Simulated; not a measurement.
# CoO: parallel and opposed starts

Wanted: the moments of CoO and the energy of each order that was tried.

Method: PBE with U = 3.5 eV on Co d; plane-wave spin-polarised DFT, collinear, PAW, self-consistent single point; PAW set soft_1.

**1. Starting point**

It takes space group Fm-3m (No. 225, cubic). The conventional cell has a = 4.263 Å, b = 4.263 Å, c = 4.263 Å, α = 90.00°, β = 90.00°, γ = 90.00°. Nearest to Co lie 6 O at 2.13 Å. Nearest to O lie 6 Co at 2.13 Å. Farther neighbours and most contacts between anions are not listed.

**2. Start 1: ferro +**

The first start has every moment pointing the same way.

File input.yaml:

```yaml
crystal:
  lattice:
    - [0.0, 2.1315, 2.1315]
    - [2.1315, 0.0, 2.1315]
    - [2.1315, 2.1315, 0.0]
  atoms:
    - { symbol: Co, position: [0.0, 0.0, 0.0], spin: 3.0 }
    - { symbol: O, position: [0.5, 0.5, 0.5] }
magnetization:
  spin_polarized: true
kpoints:
  mp_grid: { grid: [10, 10, 10] }
hamiltonian:
  xc: pbe
  hubbard:
    sites: [{ species: Co, l: d, u_eff: 3.5 }]
    projectors: ortho-atomic
  pseudopotentials: { kind: paw, paw: { folder: soft_1 } }
scf:
  occupations: { method: fermi_dirac, width: 0.05 }
checkpoint:
  write: ground.run
  compress: false
  write_wavefunctions: false
  write_every: 100000
```

The run is started by

```
$ dft run input.yaml --threads 4 --pin off --max-ram 8192MiB --backend cpu --events-out ev --progress --plain --runs-dir out
```

Numbers of over 12 decimals in the logs are rounded to 6 here.

Log:

```text
Engine: dft, aarch64-unknown-linux-gnu
Pseudopotentials: kind: paw
Pseudopotential: Co, paw, valence charge 17, recommended cutoff 420 eV (normal), soft_1/Co.paw
Pseudopotential: O, paw, valence charge 6, recommended cutoff 420 eV (normal), soft_1/O.paw
Functional definition: PBE
  parameter kappa = 0.804
  parameter beta = 0.066725
  exchange = pbe_x(kappa = kappa, mu = beta*pi^2/3)
  correlation = pbe_c(beta = beta)
Crystal: 2 atoms, lattice volume = 19.368 Å³
Basis set: ecut = 420 eV, 339 PW (Γ)
Bands: 17, of which v1, the nominal top of the filled ones, is band 12 counted from 1 (11 counted from 0)
Symmetry: 48 space group operations
Space group: Fm-3m (ITA 225), of the structure as read, at distance tolerance 2.7e-5 Å
Magnetic group: BNS 225.116 (UNI 1618), of the structure as read, at distance tolerance 2.7e-5 Å
k-points: 47 of 1000
Non-local potential: Co, projectors of the file, l = 0: 3, l = 1: 2, l = 2: 3, l = 3: 1
Non-local potential: O, projectors of the file, l = 0: 2, l = 1: 2, l = 2: 1
PAW form: soft (Blöchl's): semilocal exchange-correlation on the pseudo side does not see the compensation charge
PAW one-centre angular grid: Co, 590 points (default); XC on 64 Gauss nodes
PAW one-centre angular grid: O, 110 points (default); XC on 64 Gauss nodes
Initial density: superposition of atomic densities (chi_scale 0.1, normalization cell, long waves kept (reshape's long-wave potential 0.00 eV rms))
Starting moments: Σ|m| = 3 μB on 1 of 2 sites
Initial wavefunctions: pseudopotential atomic-orbital guess
Functional: x = pbe(κ = 0.804, μ = 0.219515), c = pbe(β = 0.066725)
SCF iter   1: F=—  HF=-5691.787465 eV  |F-HF|=—  |Δ(HF+E_count)|=         —  Δρ=3.46e-1 (↑9.90e-2 ↓3.46e-1)  dr2=2.77e1  dr2_m=3.52e0  M=1.686 μB ∫|m|=1.686 μB  β_m=0.30  ethr=3.10e-3  ⟨swp⟩=5.2  Hψ=7148  notcnv=0
preconditioner: auto → none  [metal: Δε(μ)=0.006 eV  Ē_g=14.690 eV  σ=0.050 eV  W_gap=0.03  n_scr=8 (ndim 8)  ℏωp=32.7 eV  f_vac=0.000  D(μ)=3.92/eV (n_scr^D=64)  sad-step TF]
SCF iter   2: F=—  HF=-5690.149151 eV  |F-HF|=—  |Δ(HF+E_count)|=    1.64e0  Δρ=8.10e-2 (↑6.09e-2 ↓8.10e-2)  dr2=1.20e0  dr2_m=4.49e-1  M=3.000 μB ∫|m|=3.001 μB  β_m=1.00  ethr=3.10e-3  ⟨swp⟩=3.0  Hψ=4341  notcnv=0  defer=35
SCF iter   3: F=—  HF=-5690.011035 eV  |F-HF|=—  |Δ(HF+E_count)|=   1.38e-1  Δρ=2.60e-2 (↑2.60e-2 ↓1.93e-2)  dr2=1.80e-1  dr2_m=7.69e-3  M=3.000 μB ∫|m|=3.007 μB  β_m=0.30  ethr=3.10e-3  ⟨swp⟩=2.9  Hψ=3632  notcnv=0  defer=31
SCF iter   4: F=—  HF=-5690.239583 eV  |F-HF|=—  |Δ(HF+E_count)|=   2.29e-1  Δρ=2.32e-2 (↑7.85e-3 ↓2.32e-2)  dr2=9.80e-2  dr2_m=1.73e-2  M=2.924 μB ∫|m|=2.932 μB  β_m=0.30  ethr=7.84e-4  ⟨swp⟩=2.7  Hψ=3347  notcnv=0  defer=47
Mixer restart at iter 4: flushing history
spin-set hold released at iteration 4 (site moments contracting): the magnetisation degrees of freedom join the quasi-Newton model from the next iteration; the mixer history was flushed
SCF iter   5: F=—  HF=-5690.367590 eV  |F-HF|=—  |Δ(HF+E_count)|=   1.28e-1  Δρ=1.44e-2 (↑9.60e-3 ↓1.44e-2)  dr2=6.78e-2  dr2_m=4.86e-3  M=2.998 μB ∫|m|=3.010 μB  β_m=0.36  ethr=4.26e-4  ⟨swp⟩=2.3  Hψ=2718  notcnv=0  defer=53
SCF iter   6: F=—  HF=-5690.450351 eV  |F-HF|=—  |Δ(HF+E_count)|=   8.28e-2  Δρ=1.69e-2 (↑6.97e-3 ↓1.69e-2)  dr2=5.95e-2  dr2_m=9.76e-3  M=2.897 μB ∫|m|=2.909 μB  β_m=0.22  ethr=2.95e-4  ⟨swp⟩=2.5  Hψ=3111  notcnv=0  defer=58
SCF iter   7: F=—  HF=-5690.503182 eV  |F-HF|=—  |Δ(HF+E_count)|=   5.28e-2  Δρ=2.56e-3 (↑1.44e-3 ↓2.56e-3)  dr2=5.76e-4  dr2_m=1.53e-4  M=2.939 μB ∫|m|=2.954 μB  β_m=0.41  ethr=2.59e-4  ⟨swp⟩=2.1  Hψ=2369  notcnv=0  defer=59
SCF iter   8: F=—  HF=-5690.516341 eV  |F-HF|=—  |Δ(HF+E_count)|=   1.32e-2  Δρ=3.10e-3 (↑2.80e-3 ↓3.10e-3)  dr2=8.19e-4  dr2_m=1.31e-3  M=2.904 μB ∫|m|=2.921 μB  β_m=0.36  ethr=2.50e-6  ⟨swp⟩=2.0  Hψ=2813  notcnv=0  defer=59
SCF iter   9: F=—  HF=-5690.516673 eV  |F-HF|=—  |Δ(HF+E_count)|=   3.33e-4  Δρ=3.19e-3 (↑2.53e-3 ↓3.19e-3)  dr2=7.77e-4  dr2_m=1.26e-3  M=2.896 μB ∫|m|=2.912 μB  β_m=0.40  ethr=2.50e-6  ⟨swp⟩=1.0  Hψ=1556  notcnv=0  defer=59
[...]
SCF 1 converged in 14 iterations: F = -5690.517387 eV  dr2 = 1.87e-8
  greatest PAW one-centre occupation: 1.003 electrons in one spin orbital (limit 2), on the Co atom at site 0 (counted from 0), in its partial waves of l = 1
Symmetry: 12 space group operations
k-points: 116 of 1000
Initial density: read from a saved state, or passed on in memory by an earlier SCF of this step, an earlier step, the calling program or the single point that the run made first
Starting moments: Σ|m| = 3 μB on 1 of 2 sites; this step starts from the density that it was given
[...]
preconditioner: auto → none  [insulator: Δε(μ)=1.127 eV  Ē_g=14.778 eV  σ=0.050 eV  W_gap=1.00  n_scr=8 (ndim 8)  ℏωp=32.7 eV  f_vac=0.000  D(μ)=0.00/eV (n_scr^D=0)  ε∞_Penn≈5.9]
[...]
SCF iter   4: F=—  HF=-5691.372448 eV  |F-HF|=—  |Δ(HF+E_count)|=   1.06e-4  Δρ=4.16e-5 (↑4.16e-5 ↓4.08e-5)  dr2=6.21e-7  dr2_m=7.23e-8  M=3.000 μB ∫|m|=3.009 μB  ethr=6.15e-7  ⟨swp⟩=1.0  Hψ=8816  notcnv=0
SCF iter   5: F=-5691.372448 eV  HF=-5691.372448 eV  |F-HF|=3.73e-8  |Δ(HF+E_count)|=   2.88e-7  Δρ=1.20e-5 (↑1.20e-5 ↓4.60e-6)  dr2=2.62e-8  dr2_m=2.78e-9  M=3.000 μB ∫|m|=3.009 μB  ethr=4.35e-10  ⟨swp⟩=1.6  Hψ=11408  notcnv=0
SCF iter   6: F=-5691.372448 eV  HF=-5691.372448 eV  |F-HF|=3.72e-8  |Δ(HF+E_count)|=  2.00e-11  Δρ=1.20e-5 (↑1.20e-5 ↓4.61e-6)  dr2=2.61e-8  dr2_m=2.77e-9  M=3.000 μB ∫|m|=3.009 μB  ethr=1.14e-10  ⟨swp⟩=1.2  Hψ=12379  notcnv=0
SCF 2 converged in 6 iterations: F = -5691.372448 eV  dr2 = 2.61e-8
iter 1 solved again at ethr=9.75e-9 eV; its pass at ethr=3.10e-3 eV (dr2=2.24e-6 eV) is discarded
SCF iter   1: F=—  HF=-5691.372448 eV  |F-HF|=—  |Δ(HF+E_count)|=         —  Δρ=1.19e-5 (↑1.19e-5 ↓4.65e-6)  dr2=2.59e-8  dr2_m=2.66e-9  M=3.000 μB ∫|m|=3.009 μB  β_m=0.30  ethr=9.75e-9  ⟨swp⟩=3.1  Hψ=29713  notcnv=0
preconditioner: auto → none  [insulator: Δε(μ)=1.353 eV  Ē_g=14.844 eV  σ=0.050 eV  W_gap=1.00  n_scr=8 (ndim 8)  ℏωp=32.7 eV  f_vac=0.000  D(μ)=0.00/eV (n_scr^D=0)  ε∞_Penn≈5.8]
SCF iter   2: F=-5691.372448 eV  HF=-5691.372448 eV  |F-HF|=1.49e-9  |Δ(HF+E_count)|=   1.94e-8  Δρ=3.81e-6 (↑3.66e-6 ↓3.81e-6)  dr2=2.82e-9  dr2_m=1.64e-9  M=3.000 μB ∫|m|=3.009 μB  ethr=1.13e-10  ⟨swp⟩=4.9  Hψ=13505  notcnv=0
SCF 3 converged in 2 iterations: F = -5691.372448 eV  dr2 = 2.82e-9
Symmetry: 4 space group operations
k-points: 282 of 1000
Initial wavefunctions: those read from a saved state, or passed on in memory by an earlier step or the calling program
iter 1 solved again at ethr=1.22e-11 eV; its pass at ethr=4.35e-6 eV (dr2=2.81e-9 eV) is discarded
SCF iter   1: F=—  HF=-5691.372448 eV  |F-HF|=—  |Δ(HF+E_count)|=         —  Δρ=3.81e-6 (↑3.67e-6 ↓3.81e-6)  dr2=2.81e-9  dr2_m=1.64e-9  M=3.000 μB ∫|m|=3.009 μB  ethr=1.22e-11  ⟨swp⟩=1.0  Hψ=57043  notcnv=0
SCF iter   2: F=—  HF=-5691.372448 eV  |F-HF|=—  |Δ(HF+E_count)|=   4.79e-7  Δρ=4.31e-5 (↑3.44e-5 ↓4.31e-5)  dr2=5.22e-7  dr2_m=3.78e-8  M=3.000 μB ∫|m|=3.009 μB  ethr=4.35e-6  ⟨swp⟩=1.0  Hψ=42059  notcnv=0
SCF iter   3: F=-5691.372448 eV  HF=-5691.372448 eV  |F-HF|=2.26e-8  |Δ(HF+E_count)|=   4.85e-7  Δρ=7.29e-6 (↑6.28e-6 ↓7.29e-6)  dr2=2.22e-8  dr2_m=2.97e-10  M=3.000 μB ∫|m|=3.009 μB  ethr=4.35e-10  ⟨swp⟩=1.7  Hψ=23366  notcnv=0
an SCF along what the orbitals of the run's state read of its open shells (or to have them read: on a GPU, or by another smearing), with 44 of the crystal's symmetry operations given up (282 k-points in place of 47), reached no lower state that the run goes on to. This is no proof of a minimum
SCF converged after 2 iterations
Magnetization: 3.0000 μB (13.0000 up, 10.0000 down)
Absolute magnetization: 3.0059 μB (∫|ρ↑−ρ↓|, with the PAW one-centre terms)
Spin contamination: 0.0032 ħ² per cell (⟨S²⟩ above its minimum at these occupations)
Per-site moments (μB) at R_I (Å): [(2.602390, 0.87924375), (0.226543, 0.87924375)]
Free energy (F): -5691.372448 eV
Harris-Foulkes:  -5691.372448 eV  (|F-HF|=1.49e-9)
Internal energy: -5691.372448 eV  (E = F + TS)
E sigma→0 (E₀):  -5691.372448 eV
Entropy (-TS):   -0.000000 eV (-0.000 meV/atom)
Fermi energy:    14.121713 eV
--- Per-component energies (eV) ---
  E_band       = -318.966809
  E_kinetic    = 454.813875
  E_local      = -3251.387119  (includes V_loc(G=0)·N_el)
  E_nonlocal   = 493.539600
  E_hartree    = 1402.099943
  E_xc         = -160.826220
  E_vxc        = -206.032542  (∫ρ·V_xc dr)
  E_hubbard    = 0.539409  (on-site DFT+U / exact-exchange correction)
  E_vhub       = -11.665128  (the Hubbard potential's part of the band-sum identity)
  E_paw        = -1738.087639  (= ΣΔE_a)
  E_vpaw       = -602.436159  (= ΣTr[D̂ρ^β])
  E_aug_tail   = 0.000768  (compensation charges beyond the density's cutoff)
  E_ewald      = -2892.065066
  E_smearing   = -0.000000  (= −TS)
  E_closure    = -0.000000  (closes the sum)
  Σ components = -5691.372448   (vs F -5691.372448, Δ=0.00e0)
--- Band table (eV; the first three rows and the last of 232) ---
  k-point 0 ↑: bands = [... 8 lower, 9.1915, 9.1915, 11.0220, 11.0862, 11.0862, 14.7820, 30.4516, 31.5079, ... 1 higher]
  k-point 1 ↑: bands = [... 8 lower, 8.9589, 9.1982, 10.6593, 11.3530, 11.4300, 15.5208, 28.6508, 31.1968, ... 1 higher]
  k-point 2 ↑: bands = [... 8 lower, 8.4619, 9.3402, 10.3829, 12.0162, 12.1142, 16.9048, 26.3147, 29.9318, ... 1 higher]
  k-point 115 ↓: bands = [... 8 lower, 11.5943, 11.5943, 15.8839, 17.5875, 17.5875, 19.2134, 24.0868, 27.6808, ... 1 higher]
Occupation matrices written to <dir>
```

It took 16 s on 4 threads of Arm Neoverse V1, shared host; peak memory 0.75 GiB.

The column dr2 measures how far the density is from self-consistency, as an energy; F and HF (Harris–Foulkes) agree once it is small.

Site moment by atom:

| atom | site moment (μB) |
| --- | --- |
| Co1 | 2.60 |
| O2 | 0.23 |

The run ends ferromagnetic, with moments up to 2.60 μB.

**3. Order 2, typed as antiferro q=(0,0,1/2) +−**

Wavevectors q are in fractions of the reciprocal vectors of the first cell as typed.

Opposed moments come next; the k mesh has the same density, so that energies compare.

The shells start from the occupation matrices of the lowest run so far, in the hope that the orders share one orbital state.

This order needs a doubled cell of 4 atoms.

File input.yaml:

```yaml
crystal:
  lattice:
    - [0.0, 2.1315, 2.1315]
    - [2.1315, 0.0, 2.1315]
    - [4.263, 4.263, 0.0]
  atoms:
    - { symbol: Co, position: [0.0, 0.0, 0.0], spin: 3.0 }
    - { symbol: Co, position: [0.0, 0.0, 0.5], spin: -3.0 }
    - { symbol: O, position: [0.5, 0.5, 0.25] }
    - { symbol: O, position: [0.5, 0.5, 0.75] }
magnetization:
  spin_polarized: true
kpoints:
  mp_grid: { grid: [10, 10, 5] }
hamiltonian:
  xc: pbe
  hubbard:
    occupation_matrices:
      a0_more:
        matrix:
          - [0.9966, 0.0, 0.0, 0.0, 0.0]
          - [0.0, 0.998, 0.0, 0.0, 0.0]
          - [0.0, 0.0, 0.998, 0.0, 0.0]
          - [0.0, 0.0, 0.0, 0.9966, 0.0]
          - [0.0, 0.0, 0.0, 0.0, 0.998]
      a0_less:
        matrix:
          - [0.1665, -0.0695, -0.0695, 0.0, -0.1389]
          - [-0.0695, 0.6533, -0.301, -0.1203, 0.301]
          - [-0.0695, -0.301, 0.6533, 0.1203, 0.301]
          - [0.0, -0.1203, 0.1203, 0.1665, 0.0]
          - [-0.1389, 0.301, 0.301, 0.0, 0.6533]
    sites:
      - { site: 0, l: d, u_eff: 3.5, starting_ns: [{ spin: up, occupation_matrix: a0_more }, { spin: down, occupation_matrix: a0_less }] }
      - { site: 1, l: d, u_eff: 3.5, starting_ns: [{ spin: up, occupation_matrix: a0_less }, { spin: down, occupation_matrix: a0_more }] }
    projectors: ortho-atomic
  pseudopotentials: { kind: paw, paw: { folder: soft_1 } }
scf:
  occupations: { method: fermi_dirac, width: 0.05 }
  lower_state_search: "off"
checkpoint:
  write: ground.run
  compress: false
  write_wavefunctions: false
  write_every: 100000
```

Log:

```text
Warning: crystal.symmetry: narrowed to the stabiliser of the occupation matrices — unitary ops 12 → 4, anti-unitary 12 → 4; lowered by the specified shells (site 0, l: d), (site 1, l: d); largest admitted image defect 8.9e-16, smallest excluded 6.0e-1 — at a splitting's scale: the group the occupation matrices' own texture admits
[...]
Crystal: 4 atoms, lattice volume = 38.736 Å³
Basis set: ecut = 420 eV, 707 PW (Γ)
Bands: 32, of which v1, the nominal top of the filled ones, is band 23 counted from 1 (22 counted from 0)
Symmetry: 4 space group operations
k-points: 141 of 500
[...]
Starting moments: Σ|m| = 6 μB on 2 of 4 sites
[...]
the translation (0, 0, 0.5) carries every atom to within crystal.symmetry.tolerance of an atom of its element with the starting moment reversed, but both spin channels are solved: the dense FFT box has an odd point count along it
SCF iter   1: F=—  HF=-11384.788979 eV  |F-HF|=—  |Δ(HF+E_count)|=         —  Δρ=1.63e-1 (↑1.63e-1 ↓1.63e-1)  dr2=2.41e1  dr2_m=1.80e0  M=0.000 μB ∫|m|=4.257 μB  β_m=0.30  ethr=3.10e-3  ⟨swp⟩=5.3  Hψ=33048  notcnv=0  defer=87
[...]
spin=Collinear: Kerker preconditioning applied to the charge; magnetization (m = ρ↑ − ρ↓) channel mixes plain (no charge-response kernel on spin).
SCF iter   2: F=—  HF=-11382.333151 eV  |F-HF|=—  |Δ(HF+E_count)|=    2.46e0  Δρ=4.72e-2 (↑4.72e-2 ↓4.72e-2)  dr2=9.18e-1  dr2_m=3.23e-1  M=0.000 μB ∫|m|=5.322 μB  β_m=1.00  ethr=3.10e-3  ⟨swp⟩=3.0  Hψ=21045  notcnv=0  defer=682
[...]
SCF iter  18: F=-11382.915402 eV  HF=-11382.915402 eV  |F-HF|=1.13e-8  |Δ(HF+E_count)|=   5.23e-7  Δρ=6.77e-6 (↑6.40e-6 ↓6.77e-6)  dr2=2.39e-8  dr2_m=4.13e-9  M=0.000 μB ∫|m|=5.482 μB  ethr=9.37e-11  ⟨swp⟩=3.0  Hψ=23166  notcnv=0
SCF 1 converged in 18 iterations: F = -11382.915402 eV  dr2 = 2.39e-8
[...]
SCF converged after 18 iterations
Magnetization: 0.0000 μB (23.0000 up, 23.0000 down)
Absolute magnetization: 5.4763 μB (∫|ρ↑−ρ↓|, with the PAW one-centre terms)
[...]
Per-site moments (μB) at R_I (Å): [(2.536813, 0.87924375), (-2.536809, 0.87924375), (-1.486398584145524e-6, 0.87924375), (-1.4863985840048205e-6, 0.87924375)]
Free energy (F): -11382.915402 eV
[...]
Internal energy: -11382.915402 eV  (E = F + TS)
E sigma→0 (E₀):  -11382.915402 eV
Fermi energy:    13.927798 eV
[...]
--- Specified on-site occupations, and those of the state reported ---
  electrons in the specified blocks: 14.5602 specified, 14.6222 found
  site 1 (l=d) ↑: largest change of an orbital's occupation 0.0260; electrons 2.2929 specified, 2.3333 found; spectral distance 0.0275
  site 0 (l=d) ↓: largest change of an orbital's occupation 0.0260; electrons 2.2929 specified, 2.3333 found; spectral distance 0.0275
[...]
Occupation matrices written to <dir>
```

Elapsed: 9.1 s, on 4 threads; peak memory 0.55 GiB.

Site moment by atom:

| atom | site moment (μB) |
| --- | --- |
| Co1 | 2.54 |
| Co2 | -2.54 |
| O3 | 0.00 |
| O4 | 0.00 |

The run ends antiferromagnetic, with moments up to 2.54 μB, 42.6 meV an atom below the first run in free energy.

(Continued in part 2 of 2.)

[Logs and program files are shortened in this print: banners, set-up blocks, solver, clock and traceback lines can be left out without a mark of their own.]

[Logs are printed without paths, hosts, clocks, repeated set-up lines and the standing remarks that a program may print on its own settings, such as how far it seeks lower states.]

[Hosts, paths, dates, database ids (printed as entryN), source tags and the programs' standing remarks are cut or masked in the printed files.]

[Where a cell is said to come from a database of computed structures, the database is the Materials Project.]
